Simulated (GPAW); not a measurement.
# WS2 (Tungstenite): what the settings do to the optical spectrum

How far do the settings move the optical read-outs of WS2 (Tungstenite)? The cell comes from an older database entry, whose edges can differ from later determinations, mostly by under a per cent.

Calculated with GPAW 26.7.0; DFT, PBE, plane-wave PAW (GPAW data sets), scalar-relativistic, RPA, optical limit.

Report form: the programs' logs are mostly left out.

The database entry behind the starting cell differs from later determinations by our own check (an axis about 1.4 % long against later determinations), so it need not match the best structure at ambient conditions.

## (1) The starting structure

Symmetry: P6_3/mmc, No. 194, hexagonal system. The conventional cell has a = 3.180 Å, b = 3.180 Å, c = 12.500 Å, α = 90.00°, β = 90.00°, γ = 120.00°. W has 6 S at 2.41 Å nearest. S has 3 W at 2.41 Å nearest. Farther neighbours and most contacts between anions are not listed.

Structure file:

```
W S
1.0
     3.18000    0.00000    0.00000
    -1.59000    2.75396    0.00000
     0.00000    0.00000   12.50000
W S
2 4
Direct
  0.66667 0.33333 0.75000
  0.33333 0.66667 0.25000
  0.66667 0.33333 0.37500
  0.33333 0.66667 0.87500
  0.66667 0.33333 0.12500
  0.33333 0.66667 0.62500
```

## (2) Ground state

The self-consistent density comes first; it also tells whether there is a gap, which decides the occupations and the need for a Drude term.

This step: DFT, PBE, plane-wave PAW (GPAW data sets), scalar-relativistic, ground state (GPAW 26.7.0).

gs.py

```python
from ase import Atoms
from ase.dft.bandgap import bandgap
from gpaw import GPAW, PW, FermiDirac

atoms = Atoms(['W', 'W', 'S', 'S', 'S', 'S'],
              cell=[[3.179999999980, 0.000000000000, 0.000000000000],
                    [-1.589999999990, 2.753960784017, 0.000000000000],
                    [0.000000000000, 0.000000000000, 12.500000000000]],
              scaled_positions=[[0.666666666667, 0.333333333333, 0.750000000000],
                                [0.333333333333, 0.666666666667, 0.250000000000],
                                [0.666666666667, 0.333333333333, 0.375000000000],
                                [0.333333333333, 0.666666666667, 0.875000000000],
                                [0.666666666667, 0.333333333333, 0.125000000000],
                                [0.333333333333, 0.666666666667, 0.625000000000]],
              pbc=[True, True, True])
atoms.calc = GPAW(mode=PW(450), xc='PBE', kpts={'size': (9, 9, 2), 'gamma': True},
                  occupations=FermiDirac(0.05), maxiter=150, txt='gs.txt')
print('energy (eV)', atoms.get_potential_energy())
print('Fermi level (eV)', atoms.calc.get_fermi_level())
print('valence electrons', atoms.calc.get_number_of_electrons())
print('gap (eV)', bandgap(atoms.calc, output=None)[0])
print('direct gap (eV)', bandgap(atoms.calc, direct=True, output=None)[0])
atoms.calc.write('gs.gpw')
```

Launch:

```sh
OMP_NUM_THREADS=1 python gs.py
```

It took 62 s on 1 thread of Arm Neoverse N1, shared host; peak memory 0.2 GiB.

Read-outs, printed or worked out from the files:

```
energy                 : -44.42 eV
Fermi energy           : 8.946 eV
gap on the k-mesh      : 1.141 eV
direct gap on the mesh : 1.737 eV
electrons              : 52
```

There is a gap, 1.14 eV on this mesh (points off the mesh can give less), so no carriers' term is needed.

## (3) Bands for the response

The response needs many more empty bands than the density does.

This step: DFT, PBE, plane-wave PAW (GPAW data sets), scalar-relativistic, bands at fixed density (GPAW 26.7.0).

nscf.py

```python
from ase.dft.bandgap import bandgap
from gpaw import GPAW, FermiDirac

calc = GPAW('gs.gpw').fixed_density(kpts={'size': (12, 12, 6), 'gamma': True}, nbands=69, convergence={'bands': 63},
                                    occupations=FermiDirac(0.001), txt='nscf.txt')
print('gap (eV)', bandgap(calc, output=None)[0])
print('direct gap (eV)', bandgap(calc, direct=True, output=None)[0])
print('top band over the Fermi level (eV)', min(calc.get_eigenvalues(kpt=k)[62] for k in range(len(calc.get_ibz_k_points()))) - calc.get_fermi_level())
calc.write('full.gpw', mode='all')
```

Launch:

```sh
OMP_NUM_THREADS=1 python nscf.py
```

Wall time 13 min (1 thread); peak memory 0.5 GiB.

Numbers from this step:

| Property | Result |
| --- | --- |
| gap on the k-mesh | 1.045 eV |

## (4) Dielectric function, RPA

Transitions between filled and empty bands, summed over the zone, give the optical response, so mesh, band count and broadening shape it.

The induced potential is part of this response.

This step: DFT, PBE, plane-wave PAW (GPAW data sets), scalar-relativistic, RPA, optical limit (GPAW 26.7.0).

df.py

```python
from gpaw.response.df import DielectricFunction

df = DielectricFunction('full.gpw', frequencies={'type': 'nonlinear', 'domega0': 0.03, 'omega2': 8},
                        ecut=30,
                        eta=0.1,
                        nbands=63,
                        txt='df.txt')
for direction in ['x', 'z']:
    df.get_dielectric_function(xc='RPA', direction=direction, filename=f'df_{direction}.csv')
```

Launch:

```sh
OMP_NUM_THREADS=1 python df.py
```

Wall time 1.7 min (1 thread); peak memory 0.32 GiB.

Numbers from this step:

```
electronic dielectric constant ε∞, mean over x, y and z (by symmetry where fewer were run) : 10.01
main peak of Im epsilon, first axis                                                        : 2.993 eV
```

The Im ε has structure finer than the step of the table below, so its rows give means over 0.5 eV, whole bins alone (the curve runs from 0 to 17.6 eV). Peaks (eV: height): E ∥ x 2.98: 16.6, 4.65: 14.0; E ∥ z 3.26: 3.58, 10.03: 6.34, 11.56: 7.96, 14.59: 2.99.

Values under the direct gap are tails of Lorentzian lines. Im ε against photon energy; means over each step:

| photon energy (eV) | E ∥ x | E ∥ z |
| --- | --- | --- |
| 0.5 | 0.102 | 0.0152 |
| 1.0 | 0.268 | 0.0350 |
| 1.5 | 1.21 | 0.0705 |
| 2.0 | 3.39 | 0.182 |
| 2.5 | 11.5 | 1.47 |
| 3.0 | 15.7 | 3.09 |
| 3.5 | 14.9 | 2.71 |
| 4.0 | 12.1 | 2.20 |
| 4.5 | 12.6 | 1.99 |
| 5.0 | 11.4 | 1.99 |
| 5.5 | 8.68 | 1.89 |
| 6.0 | 8.77 | 2.13 |
| 6.5 | 7.54 | 2.28 |
| 7.0 | 6.30 | 2.50 |
| 7.5 | 5.57 | 2.73 |
| 8.0 | 4.03 | 3.14 |
| 8.5 | 4.00 | 3.59 |
| 9.0 | 3.50 | 4.40 |
| 9.5 | 3.78 | 5.17 |
| 10.0 | 3.24 | 6.01 |
| 10.5 | 2.98 | 4.93 |
| 11.0 | 3.27 | 5.53 |
| 11.5 | 3.26 | 7.17 |
| 12.0 | 2.85 | 6.47 |
| 12.5 | 2.31 | 4.09 |
| 13.0 | 2.13 | 3.01 |
| 13.5 | 2.02 | 2.34 |
| 14.0 | 1.68 | 1.93 |
| 14.5 | 1.78 | 2.70 |
| 15.0 | 1.41 | 2.61 |
| 15.5 | 1.32 | 2.83 |
| 16.0 | 1.21 | 2.50 |
| 16.5 | 1.03 | 2.04 |
| 17.0 | 0.816 | 1.57 |

## (5) ALDA kernel

The adiabatic LDA kernel adds short-range exchange and correlation to the response; in crystals it binds no excitons.

This step: DFT, PBE, plane-wave PAW (GPAW data sets), scalar-relativistic, linear-response TDDFT with the ALDA kernel, optical limit (GPAW 26.7.0).

df.py, as its differences from that of step 4:

```diff
@@ -7,3 +7,3 @@
                         txt='df.txt')
-for direction in ['x', 'z']:
-    df.get_dielectric_function(xc='RPA', direction=direction, filename=f'df_{direction}.csv')
+for direction in ['x']:
+    df.get_dielectric_function(xc='ALDA', direction=direction, filename=f'df_{direction}.csv')
```

Launch:

```sh
OMP_NUM_THREADS=1 python df.py
```

It took 1.8 min on 1 thread; peak memory 0.66 GiB.

Read-outs, printed or worked out from the files:

```
electronic dielectric constant ε∞ along x : 12.89
main peak of Im epsilon, first axis       : 2.970 eV
```

The Im ε has structure finer than the step of the table below, so its rows give means over 0.5 eV, whole bins alone (the curve runs from 0 to 17.6 eV). Peaks (eV: height): base run 2.98: 16.6, 4.65: 14.0; ALDA kernel 2.98: 17.8, 4.65: 14.2.

The runs together. The Im ε by photon energy; means over each step:

| photon energy (eV) | base run | ALDA kernel |
| --- | --- | --- |
| 0.5 | 0.102 | 0.109 |
| 1.0 | 0.268 | 0.287 |
| 1.5 | 1.21 | 1.30 |
| 2.0 | 3.39 | 3.69 |
| 2.5 | 11.5 | 12.9 |
| 3.0 | 15.7 | 16.8 |
| 3.5 | 14.9 | 14.9 |
| 4.0 | 12.1 | 12.0 |
| 4.5 | 12.6 | 12.7 |
| 5.0 | 11.4 | 11.5 |
| 5.5 | 8.68 | 8.77 |
| 6.0 | 8.77 | 8.88 |
| 6.5 | 7.54 | 7.55 |
| 7.0 | 6.30 | 6.28 |
| 7.5 | 5.57 | 5.53 |
| 8.0 | 4.03 | 4.05 |
| 8.5 | 4.00 | 4.02 |
| 9.0 | 3.50 | 3.53 |
| 9.5 | 3.78 | 3.83 |
| 10.0 | 3.24 | 3.37 |
| 10.5 | 2.98 | 3.20 |
| 11.0 | 3.27 | 3.58 |
| 11.5 | 3.26 | 3.50 |
| 12.0 | 2.85 | 3.03 |
| 12.5 | 2.31 | 2.47 |
| 13.0 | 2.13 | 2.28 |
| 13.5 | 2.02 | 2.16 |
| 14.0 | 1.68 | 1.85 |
| 14.5 | 1.78 | 1.90 |
| 15.0 | 1.41 | 1.48 |
| 15.5 | 1.32 | 1.40 |
| 16.0 | 1.21 | 1.31 |
| 16.5 | 1.03 | 1.14 |
| 17.0 | 0.816 | 0.940 |

ε∞ along x goes from 12.5 to 12.9 and the main peak goes from 2.99 to 2.97 eV, at about the same cost with the bands' step included (this step alone took 1.8 min, against 1.7 min). The two runs hold different numbers of directions, so their times don't compare closely.

## (6) Tetrahedron sum

Another way to do the sum over the zone.

This step: DFT, PBE, plane-wave PAW (GPAW data sets), scalar-relativistic, RPA, optical limit (GPAW 26.7.0).

df.py, as its differences from that of step 5:

```diff
@@ -6,4 +6,5 @@
                         nbands=63,
+                        integrationmode='tetrahedron integration',
                         txt='df.txt')
 for direction in ['x']:
-    df.get_dielectric_function(xc='ALDA', direction=direction, filename=f'df_{direction}.csv')
+    df.get_dielectric_function(xc='RPA', direction=direction, filename=f'df_{direction}.csv')
```

Launch:

```sh
OMP_NUM_THREADS=1 python df.py
```

It took 2 min on 1 thread; peak memory 0.32 GiB.

Numbers from this step:

- electronic dielectric constant ε∞ along x: 13.20
- main peak of Im epsilon, first axis: 3.050 eV

The tetrahedron sum gives smoother curves; where it departs from the point sum, at least one of the two isn't converged on this mesh.

The Im ε has structure finer than the step of the table below, so its rows give means over 0.5 eV, whole bins alone (the curve runs from 0 to 17.6 eV). Peaks (eV: height): base run 2.98: 16.6, 4.65: 14.0; tetrahedron sum 3.06: 21.4, 4.84: 14.1.

The runs together. Im ε against photon energy; means over each step:

| photon energy (eV) | base run | tetrahedron sum |
| --- | --- | --- |
| 0.5 | 0.102 | 0.109 |
| 1.0 | 0.268 | 0.275 |
| 1.5 | 1.21 | 0.757 |
| 2.0 | 3.39 | 4.59 |
| 2.5 | 11.5 | 13.5 |
| 3.0 | 15.7 | 21.0 |
| 3.5 | 14.9 | 14.5 |
| 4.0 | 12.1 | 9.36 |
| 4.5 | 12.6 | 12.4 |
| 5.0 | 11.4 | 13.3 |
| 5.5 | 8.68 | 10.5 |
| 6.0 | 8.77 | 9.05 |
| 6.5 | 7.54 | 7.22 |
| 7.0 | 6.30 | 5.46 |
| 7.5 | 5.57 | 4.36 |
| 8.0 | 4.03 | 3.50 |
| 8.5 | 4.00 | 3.83 |
| 9.0 | 3.50 | 3.49 |
| 9.5 | 3.78 | 3.59 |
| 10.0 | 3.24 | 3.40 |
| 10.5 | 2.98 | 2.95 |
| 11.0 | 3.27 | 2.85 |
| 11.5 | 3.26 | 3.06 |
| 12.0 | 2.85 | 2.88 |
| 12.5 | 2.31 | 2.49 |
| 13.0 | 2.13 | 2.27 |
| 13.5 | 2.02 | 1.95 |
| 14.0 | 1.68 | 1.81 |
| 14.5 | 1.78 | 1.88 |
| 15.0 | 1.41 | 1.62 |
| 15.5 | 1.32 | 1.44 |
| 16.0 | 1.21 | 1.28 |
| 16.5 | 1.03 | 1.07 |
| 17.0 | 0.816 | 0.844 |

ε∞ along x goes from 12.5 to 13.2 and the main peak goes from 2.99 to 3.05 eV, at about the same cost with the bands' step included (this step alone took 2 min, against 1.7 min). The two runs hold different numbers of directions, so their times don't compare closely.

## (7) Bootstrap kernel with scissors of 1 eV

A long-range kernel whose strength is iterated with ε.

This step: DFT, PBE, plane-wave PAW (GPAW data sets), scalar-relativistic, linear-response TDDFT with the bootstrap kernel, optical limit (GPAW 26.7.0).

df.py

```python
from gpaw.response.df import DielectricFunction

df = DielectricFunction('full.gpw', frequencies={'type': 'nonlinear', 'domega0': 0.03, 'omega2': 8},
                        ecut=30,
                        eta=0.1,
                        nbands=63,
                        eshift=1,
                        txt='df.txt')
for direction in ['x']:
    df.get_dielectric_function(xc='Bootstrap', direction=direction, filename=f'df_{direction}.csv')
```

Launch:

```sh
OMP_NUM_THREADS=1 python df.py
```

Run time: 97 s. Hardware: 1 thread; peak memory 0.32 GiB.

This step gave:

* electronic dielectric constant ε∞ along x: 11.07
* main peak of Im epsilon, first axis: 3.937 eV

The Im ε has structure finer than the step of the table below, so its rows give means over 0.5 eV, whole bins alone (the curve runs from 0 to 17.6 eV). Peaks (eV: height): base run 2.98: 16.6, 4.65: 14.0; bootstrap kernel with scissors of 1 eV 3.94: 20.3.

The runs together. The Im ε by photon energy; means over each step:

| photon energy (eV) | base run | bootstrap kernel with scissors of 1 eV |
| --- | --- | --- |
| 0.5 | 0.102 | 0.0489 |
| 1.0 | 0.268 | 0.109 |
| 1.5 | 1.21 | 0.201 |
| 2.0 | 3.39 | 0.395 |
| 2.5 | 11.5 | 1.67 |
| 3.0 | 15.7 | 4.71 |
| 3.5 | 14.9 | 15.9 |
| 4.0 | 12.1 | 19.1 |
| 4.5 | 12.6 | 16.1 |
| 5.0 | 11.4 | 12.7 |
| 5.5 | 8.68 | 12.9 |
| 6.0 | 8.77 | 11.1 |
| 6.5 | 7.54 | 8.40 |
| 7.0 | 6.30 | 8.50 |
| 7.5 | 5.57 | 7.15 |
| 8.0 | 4.03 | 5.98 |
| 8.5 | 4.00 | 5.25 |
| 9.0 | 3.50 | 3.84 |
| 9.5 | 3.78 | 3.85 |
| 10.0 | 3.24 | 3.39 |
| 10.5 | 2.98 | 3.64 |
| 11.0 | 3.27 | 3.13 |
| 11.5 | 3.26 | 2.90 |
| 12.0 | 2.85 | 3.19 |
| 12.5 | 2.31 | 3.14 |
| 13.0 | 2.13 | 2.74 |
| 13.5 | 2.02 | 2.23 |
| 14.0 | 1.68 | 2.07 |
| 14.5 | 1.78 | 1.95 |
| 15.0 | 1.41 | 1.64 |
| 15.5 | 1.32 | 1.73 |
| 16.0 | 1.21 | 1.37 |
| 16.5 | 1.03 | 1.29 |
| 17.0 | 0.816 | 1.17 |

ε∞ along x goes from 12.5 to 11.1 and the main peak goes from 2.99 to 3.94 eV, at about the same cost with the bands' step included (this step alone took 97 s, against 1.7 min). Kernel and scissors change together here, so their effects are mixed. The two runs hold different numbers of directions, so their times don't compare closely.

## (8) Fewer bands

How many empty bands does the window need?

This step: DFT, PBE, plane-wave PAW (GPAW data sets), scalar-relativistic, RPA, optical limit (GPAW 26.7.0).

df.py

```python
from gpaw.response.df import DielectricFunction

df = DielectricFunction('full.gpw', frequencies={'type': 'nonlinear', 'domega0': 0.03, 'omega2': 8},
                        ecut=30,
                        eta=0.1,
                        nbands=38,
                        txt='df.txt')
for direction in ['x']:
    df.get_dielectric_function(xc='RPA', direction=direction, filename=f'df_{direction}.csv')
```

Launch:

```sh
OMP_NUM_THREADS=1 python df.py
```

Wall time 46 s (1 thread); peak memory 0.31 GiB.

Numbers from this step:

```
electronic dielectric constant ε∞ along x : 11.95
main peak of Im epsilon, first axis       : 2.996 eV
```

The runs together. Table of Im ε by photon energy; read off at these points:

| photon energy (eV) | base run | fewer bands |
| --- | --- | --- |
| 0.00 | 0 | 0 |
| 0.50 | 0.0996 | 0.0985 |
| 1.00 | 0.257 | 0.254 |
| 1.50 | 0.852 | 0.838 |
| 1.84 | 4.18 | 4.11 |
| 2.00 | 2.67 | 2.63 |
| 2.50 | 13.4 | 13.2 |
| 3.00 | 16.5 | 16.4 |
| 3.50 | 15.1 | 15.2 |
| 4.00 | 11.4 | 11.4 |
| 4.50 | 12.4 | 12.3 |
| 4.65 | 14.0 | 14.0 |
| 5.00 | 11.7 | 11.7 |
| 5.50 | 7.89 | 7.93 |
| 6.00 | 9.11 | 9.22 |
| 6.50 | 7.59 | 7.74 |
| 7.00 | 6.28 | 6.62 |
| 7.50 | 5.73 | 6.02 |
| 8.00 | 3.85 | - |
| 8.50 | 4.03 | - |
| 9.00 | 3.25 | - |
| 9.50 | 3.78 | - |
| 10.00 | 3.22 | - |
| 10.50 | 2.96 | - |
| 11.00 | 3.22 | - |
| 11.50 | 3.15 | - |
| 12.00 | 2.92 | - |
| 12.50 | 2.33 | - |
| 13.00 | 2.08 | - |
| 13.50 | 2.05 | - |
| 14.00 | 1.64 | - |
| 14.50 | 1.84 | - |
| 15.00 | 1.39 | - |
| 15.50 | 1.37 | - |
| 16.00 | 1.22 | - |
| 16.50 | 1.01 | - |
| 17.00 | 0.798 | - |
| 17.50 | 0.769 | - |

ε∞ along x goes from 12.5 to 11.9 and the main peak hardly moves (2.993 to 2.996 eV), at about the same cost with the bands' step included (this step alone took 46 s, against 1.7 min). The two runs hold different numbers of directions, so their times don't compare closely.

## (9) Coarser mesh, 6×6×6

A change of the response mesh tests the sum over the zone.

This step: DFT, PBE, plane-wave PAW (GPAW data sets), scalar-relativistic, bands at fixed density (GPAW 26.7.0).

nscf.py, as its differences from that of step 3:

```diff
@@ -3,3 +3,3 @@
 
-calc = GPAW('gs.gpw').fixed_density(kpts={'size': (12, 12, 6), 'gamma': True}, nbands=69, convergence={'bands': 63},
+calc = GPAW('gs.gpw').fixed_density(kpts={'size': (6, 6, 6), 'gamma': True}, nbands=69, convergence={'bands': 63},
                                     occupations=FermiDirac(0.001), txt='nscf.txt')
```

Launch:

```sh
OMP_NUM_THREADS=1 python nscf.py
```

It took 4.3 min on 1 thread; peak memory 0.28 GiB.

Against step 3 (now k-mesh 6×6×6), the gap on the k-mesh stays at 1.05 eV.

## (10) Dielectric function on the coarser mesh, 6×6×6

The spectrum is a sum over the zone, so the mesh is the first thing to converge.

This step: DFT, PBE, plane-wave PAW (GPAW data sets), scalar-relativistic, RPA, optical limit (GPAW 26.7.0).

df.py, as its differences from that of step 8:

```diff
@@ -5,3 +5,3 @@
                         eta=0.1,
-                        nbands=38,
+                        nbands=63,
                         txt='df.txt')
```

Launch:

```sh
OMP_NUM_THREADS=1 python df.py
```

Run time: 35 s. Hardware: 1 thread; peak memory 0.3 GiB.

Read-outs, printed or worked out from the files:

```
electronic dielectric constant ε∞ along x : 13.17
```

The sum runs over mesh points 0.38 Å⁻¹ apart with no interpolation, so peaks are partly noise of the mesh, and static values can be far off.

The Im ε has structure finer than the step of the table below, so its rows give means over 0.5 eV, whole bins alone (the curve runs from 0 to 17.6 eV). Peaks (eV: height): base run 2.98: 16.6, 4.65: 14.0; dielectric function on the coarser mesh, 6×6×6 1.84: 14.3, 3.10: 17.4, 3.81: 17.2, 5.17: 10.3, 5.97: 13.2.

The runs together. Im ε against photon energy; means over each step:

| photon energy (eV) | base run | dielectric function on the coarser mesh, 6×6×6 |
| --- | --- | --- |
| 0.5 | 0.102 | 0.140 |
| 1.0 | 0.268 | 0.425 |
| 1.5 | 1.21 | 3.24 |
| 2.0 | 3.39 | 7.91 |
| 2.5 | 11.5 | 7.19 |
| 3.0 | 15.7 | 16.1 |
| 3.5 | 14.9 | 12.7 |
| 4.0 | 12.1 | 15.2 |
| 4.5 | 12.6 | 12.8 |
| 5.0 | 11.4 | 9.52 |
| 5.5 | 8.68 | 7.41 |
| 6.0 | 8.77 | 11.2 |
| 6.5 | 7.54 | 8.20 |
| 7.0 | 6.30 | 6.11 |
| 7.5 | 5.57 | 4.29 |
| 8.0 | 4.03 | 4.20 |
| 8.5 | 4.00 | 4.75 |
| 9.0 | 3.50 | 3.03 |
| 9.5 | 3.78 | 4.09 |
| 10.0 | 3.24 | 2.75 |
| 10.5 | 2.98 | 2.90 |
| 11.0 | 3.27 | 3.73 |
| 11.5 | 3.26 | 3.07 |
| 12.0 | 2.85 | 2.39 |
| 12.5 | 2.31 | 2.60 |
| 13.0 | 2.13 | 2.18 |
| 13.5 | 2.02 | 2.30 |
| 14.0 | 1.68 | 1.77 |
| 14.5 | 1.78 | 1.54 |
| 15.0 | 1.41 | 1.39 |
| 15.5 | 1.32 | 1.40 |
| 16.0 | 1.21 | 1.30 |
| 16.5 | 1.03 | 0.894 |
| 17.0 | 0.816 | 0.806 |

ε∞ along x goes from 12.5 to 13.2, in 34 % of the base run's time with the bands' step included (this step alone took 35 s, against 1.7 min). The two runs hold different numbers of directions, so their times don't compare closely.

## (11) Cost and result

Times include the step that made the bands; memory is that of the last step alone.

Times are for 1 thread of Arm Neoverse N1, shared host. The runs compared:

| no. | run | electronic dielectric constant ε∞ along x | time | memory (GiB) |
| --- | --- | --- | --- | --- |
| 1 | dielectric function, RPA | 12.45 | 14 min | 0.32 |
| 2 | ALDA kernel | 12.89 | 14 min | 0.66 |
| 3 | tetrahedron sum | 13.20 | 15 min | 0.32 |
| 4 | bootstrap kernel with scissors of 1 eV | 11.07 | 14 min | 0.32 |
| 5 | fewer bands | 11.95 | 13 min | 0.31 |
| 6 | dielectric function on the coarser mesh, 6×6×6 (k not converged) | 13.17 | 4.9 min | 0.3 |

## (12) What came out

| Quantity | Value |
| --- | --- |
| electronic dielectric constant ε∞, mean over x, y and z (by symmetry where fewer were run) (RPA) | 10.0 |
| main peak of Im epsilon, first axis | 2.99 eV |

**Reading.** ε∞ moves most in “bootstrap kernel with scissors of 1 eV, E ∥ x” (-11 %), “tetrahedron sum, E ∥ x” (+6 %) and “dielectric function on the coarser mesh, 6×6×6, E ∥ x” (+6 %). On the mesh the gap is 1.05 eV and the least direct gap 1.74 eV, so on this mesh the band edges lie at different points. Across the runs of step 11 the electronic dielectric constant ε∞ along x runs from 11.1 (bootstrap kernel with scissors of 1 eV) to 13.2 (tetrahedron sum), while the wall time spans a factor of 3.0. In the base spectrum excitons and phonon-assisted transitions are missing; PBE gaps are as a rule too small, which pulls the onset down and ε∞ up. Long-range and bootstrap kernels model the attraction of electron and hole only roughly. Spin-orbit coupling is left out although heavy atoms are present. The sum runs over mesh points, so small or evenly spaced maxima can still be ripples of the mesh. The curves end at 18 eV, about where the summed bands run out. In this version of GPAW the matrix elements of the optical limit are incomplete, which can lower ε − 1 by up to a tenth where first-row anions or d states rule, and shift it by more in d metals.

[Machine, clock and banner lines and Python warnings are left out of the logs.]

[Logs are printed without paths, hosts, clocks, repeated set-up lines and the standing remarks that a program may print on its own settings, such as how far it seeks lower states.]

[Hosts, paths, dates, database ids (printed as entryN), source tags and the programs' standing remarks are cut or masked in the printed files.]
